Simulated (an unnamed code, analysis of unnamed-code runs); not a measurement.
# Li2CdCl4 (Imma), nudged elastic band: H transfer from Cl to Cl (q = 0), part 2 of 2

Aim: the barrier of one jump in Li2CdCl4 (Imma) at charge 0: H transfer from Cl to Cl. The model is a cell of 56 host atoms with 1 H put in; H is the atom that moves.

unnamed code; plane-wave PAW DFT, PBEsol; nudged elastic band between two relaxed defect structures.

So far, barrier forward (eV): step 4 (nudged elastic band, charge 0, PBEsol) 0.00860; step 6 (barrier from single points, PBEsol, denser k-mesh) 0.0152; step 8 (barrier from single points, r2SCAN) 0.0417.

**9. Single point at the top of the path, PBEsol**

A single point at the top of the band gives the levels near the gap and the populations there.

This step: plane-wave PAW DFT, PBEsol; single point of a defect supercell on a structure of the PBEsol path.

The input, q0_M1.top.probe/input.yaml:

```yaml
crystal:
  lattice:
    - [0.0, 7.62069338, 10.46883164]
    - [7.38023042, 0.0, 10.46883164]
    - [7.38023042, 7.62069338, 0.0]
  atoms:
    - { symbol: Li, position: [0.20011939, 0.4420589, 0.05096401] }
    - { symbol: Li, position: [0.43076678, 0.69560793, 0.3044445] }
[... 5 atom lines left out ...]
    - { symbol: Li, position: [0.91392227, 0.35091412, 0.33727963] }
[... 2 atom lines left out ...]
    - { symbol: Li, position: [0.60177962, 0.6628665, 0.64918713] }
[... 3 atom lines left out ...]
    - { symbol: Li, position: [0.55655583, 0.30690239, 0.69334066] }
[... 4 atom lines left out ...]
    - { symbol: Cd, position: [0.75964846, 0.75427585, 0.24573593] }
    - { symbol: Cd, position: [0.00361994, 0.5084462, 0.4918763] }
[... 5 atom lines left out ...]
    - { symbol: Cl, position: [0.646684, 0.60118685, 0.39900906] }
[... 4 atom lines left out ...]
    - { symbol: Cl, position: [1.00026635, 0.49568472, 0.25124407] }
[... 3 atom lines left out ...]
    - { symbol: Cl, position: [0.85171852, 0.3965193, 0.60366837] }
[... 2 atom lines left out ...]
    - { symbol: Cl, position: [0.74674809, 0.74888359, 0.50457507] }
[... 3 atom lines left out ...]
    - { symbol: Cl, position: [0.50163697, 0.50804798, 0.74864872] }
[... 8 atom lines left out ...]
    - { symbol: Cl, position: [0.75802923, 0.25138751, 0.49212154] }
[... 4 atom lines left out ...]
    - { symbol: H, position: [0.74212458, 0.49331041, 0.50680457] }
basis:
  ecutwfc: 420
  xc_grid: 2
hamiltonian:
  xc: pbesol
kpoints:
  mp_grid: { grid: [1, 1, 1], shift: [0.25, 0.25, 0.25] }
magnetization:
  spin_polarized: true
  initial_magnetization: 1
  spin_locking: { lock_magnetization: hard }
scf:
  occupations: { method: fixed }
  max_iter: 100
output:
  forces: true
  eigenvalues: true
  eigenstates: { localisation: true }
  populations: true
  write_density: true
  write_potential: true
  volumetric_format: npy
  elf: true
checkpoint:
  write: "../q0_M1.top.probe.run"
  compress: false
  write_wavefunctions: false
  write_every: 100000
```

Run with:

```
dft run input.yaml --threads 4 --pin off --max-ram 14131MiB --backend cpu --events-out ev --progress --plain --runs-dir out
```

Run time: 58 s. Hardware: 4 threads of Arm Neoverse V1, shared host; peak memory 3.4 GiB.

This step gave:

- free energy: -102763.7491 eV
- total moment: 1 μB
- integral of the absolute spin density: 1.057 μB
- spin contamination: 2.66e-4

From eigenstates.tsv, first k-point; energies on the run's zero. The participation number counts the atoms that a state is spread over, of 57; bands count from 0.

```tsv
spin	band	energy (eV)	occupation	participation	largest share on	share
down	210	2.362	1.00	24.9	Cl45	0.11
down	211	2.387	1.00	13.1	Cl26	0.11
down	212	2.402	1.00	22.6	Cl26	0.09
down	213	2.471	1.00	25.8	Cl35	0.08
down	214	2.515	1.00	23.3	Cl47	0.11
down	215	2.585	1.00	25.3	Cl54	0.09
down	216	6.471	0.00	31.0	Cd20	0.08
down	217	6.920	0.00	25.7	Cd21	0.10
down	218	7.411	0.00	18.1	Cd20	0.16
down	219	7.516	0.00	20.1	Cd21	0.13
down	220	7.628	0.00	20.9	Cd23	0.12
up	211	2.381	1.00	13.2	Cl26	0.11
up	212	2.393	1.00	22.7	Cl26	0.09
up	213	2.462	1.00	25.7	Cl35	0.08
up	214	2.506	1.00	23.4	Cl47	0.11
up	215	2.577	1.00	25.4	Cl54	0.09
up	216	6.402	1.00	30.1	Cd20	0.09
up	217	6.858	0.00	24.8	Cd21	0.10
up	218	7.342	0.00	18.3	Cd20	0.16
up	219	7.459	0.00	19.8	Cd21	0.14
up	220	7.583	0.00	20.9	Cd23	0.12
up	221	7.624	0.00	18.4	Cd24	0.16
```

Under PBEsol at one point at (¼, ¼, ¼), the highest filled state is spin up, spread over 30 of 57 atoms, and the lowest empty one, 0.07 eV above it, is spin down, spread over 31 of 57 atoms.

Löwdin populations of the atoms near the centre, and their excess over far atoms of the same element, which can also hold differences between inequivalent host sites (the log counts sites from 0):

```tsv
atom	distance from the centre (Å)	electrons	excess
H57	0.19	0.803	-
Cl27	1.56	7.354	-0.245
Cl36	1.57	7.367	-0.231
Li8	2.30	2.349	-0.001
Li11	2.31	2.348	-0.001
Cl39	3.15	7.584	-0.014
Cl32	3.15	7.584	-0.014
Cl43	3.18	7.593	-0.006
```

The largest moments in the atoms' spheres: Cd20 0.05, Cd21 0.04, Cd18 0.02, Cd19 0.02, Cd17 0.02, Cd23 0.02 μB.

Spin density in the ac plane at fractional y = 0.502, through the centre, with atoms of Cd and Cl and H within 0.45 Å of it.

Ten even steps from '0' (-0.04 × 1e-2 e/Å³) to '9' (1.74 × 1e-2 e/Å³), each cell a mean:
```
000000000000001210102210000000000000
000000000000000122112210000000000000
000000000000000001122110000000000001
100000000000000000000100000000000000
000000000000000034210000000000000000
100000000000000022110000000000000021
442000000000000000000000000000000024
452000000000000000000000000000000001
000000000000000000000000000000011221
210000000000000000000000000000013443
123100000000000000001110000000013530
502210000000000000001111000000002522
410310000000000000000111000000001441
102310000000000000000010000000000133
233310000000000000000000000000000001
001110000000000000000000000000000121
620000000000000000000000000000000289
551000000000000000010000000000000145
121000000000000012342000000000000000
000000000000000000221000000000000000
000000000000001111000000000000000000
000000000000001222210000000000000000
000000000000002200022100000000000000
000000000000002203402200000000000000
```
Columns run along a (12.9 Å), rows up along c (10.6 Å). Atoms in or near the plane, at fractional coordinates: Cd at (0.50, 0.00), Cd at (0.00, 0.49), Cl at (0.00, 0.25), Cl at (0.50, 0.25), Cl at (0.50, 0.75), Cl at (0.00, 0.74), H at (0.74, 0.51).

Valence density in the ac plane at fractional y = 0.502, through the centre, with atoms of Cd and Cl and H within 0.45 Å of it. It is the smooth field of the valence electrons, not physical close to the nuclei.

Ten steps, logarithmic in the rise over the least value, from '0' (0 e/Å³) to '9' (20 e/Å³), each cell a mean:
```
000000100000000258985210000002210000
000001110000000024654211110001210000
000000111000000112221101111000000110
210000011000001233321000010000001222
431000000000001244442100000000001344
343100000000001244344200000000001344
344210000000000134444210000000000234
443210000110000013443210001110000123
222100001111000001122100001221100012
321000001122100000000000011222111123
752000000111100000000000112222211357
985200000001000000000001123321111369
997311111000000000000001223311000148
675311221100000000000001233210000024
232111122100000111000001222210000112
211000111110001233210000111110001233
432000000000001344431000000000001344
343100000000001343343100000000001343
444200000000000244444200000000000244
443210000000000123443200000000000023
122100000011100112222100000011000001
000000000011111244311000000011100000
000001200000111478751000000001100000
000001110000001489984100000001000000
```
Columns run along a (12.9 Å), rows up along c (10.6 Å). Atoms in or near the plane, at fractional coordinates: Cd at (0.50, 0.00), Cd at (0.00, 0.49), Cl at (0.00, 0.25), Cl at (0.50, 0.25), Cl at (0.50, 0.75), Cl at (0.00, 0.74), H at (0.74, 0.51).

Electrostatic potential energy in the ac plane at fractional y = 0.502, through the centre, with atoms of Cd and Cl and H within 0.45 Å of it. With pseudopotentials it is smooth inside the atoms' cores, unlike the true potential.

Ten even steps from '0' (-38 eV) to '9' (10 eV), each cell a mean:
```
999999889999999743234799999986578999
999999999999999975445899999987668999
999999999999999998778899999999888999
899999999999999977789999999999999888
269999999999999830158999999999999731
016999999999999820005999999999999720
003899999999999961002899999999999850
225899999999999997435899999999999986
888999999999999999989999999889999988
789999999999999999999999998888999866
357999999999999999999999976788898643
135799999999999999999999860388998642
223689999999999999999999885589999853
434689999999999999999999877889999985
767899999999999999999999988899999998
889999999999999877899999999999999877
268999999999999610269999999999999620
016999999999999710016999999999999610
004899999999999840005999999999999850
336899999999999986447999999999999986
988999999999999888889999999999999999
999987889999998755689999999999999999
999986679999998533358999999999999999
999987678999998531135899999988889999
```
Columns run along a (12.9 Å; values clipped at the 3rd and 97th percentile), rows up along c (10.6 Å). Atoms in or near the plane, at fractional coordinates: Cd at (0.50, 0.00), Cd at (0.00, 0.49), Cl at (0.00, 0.25), Cl at (0.50, 0.25), Cl at (0.50, 0.75), Cl at (0.00, 0.74), H at (0.74, 0.51).

**10. Outcome**

| Item | Value |
| --- | --- |
| barrier forward | 0.01 eV |
| barrier backward | 0.01 eV |
| end less start | 0.00 eV |
| hop length | 0.67 Å |
| band iterations, as the log counts them | 6 |
| barrier from single points, PBEsol, denser k-mesh | 0.02 eV |
| barrier from single points, r2SCAN | 0.04 eV |

The top of the band lies 0.01 eV above the start and 0.01 eV above the end. For hydrogen, zero-point energy and tunnelling change the rate much, so no rate follows from this barrier alone. Across functionals on this path (PBEsol 0.009 and r2SCAN 0.042 eV) the forward values spread by 0.033 eV. Limits: one k-point off the zone centre stands for the whole zone; PBEsol makes the gap too small and tends to spread out bound carriers; spin–orbit coupling, which can matter with heavy atoms, is left out.

[Logs are printed without paths, hosts, clocks, repeated set-up lines and the standing remarks that a program may print on its own settings, such as how far it seeks lower states.]

[Hosts, paths, dates, database ids (printed as entryN), source tags and the programs' standing remarks are cut or masked in the printed files.]
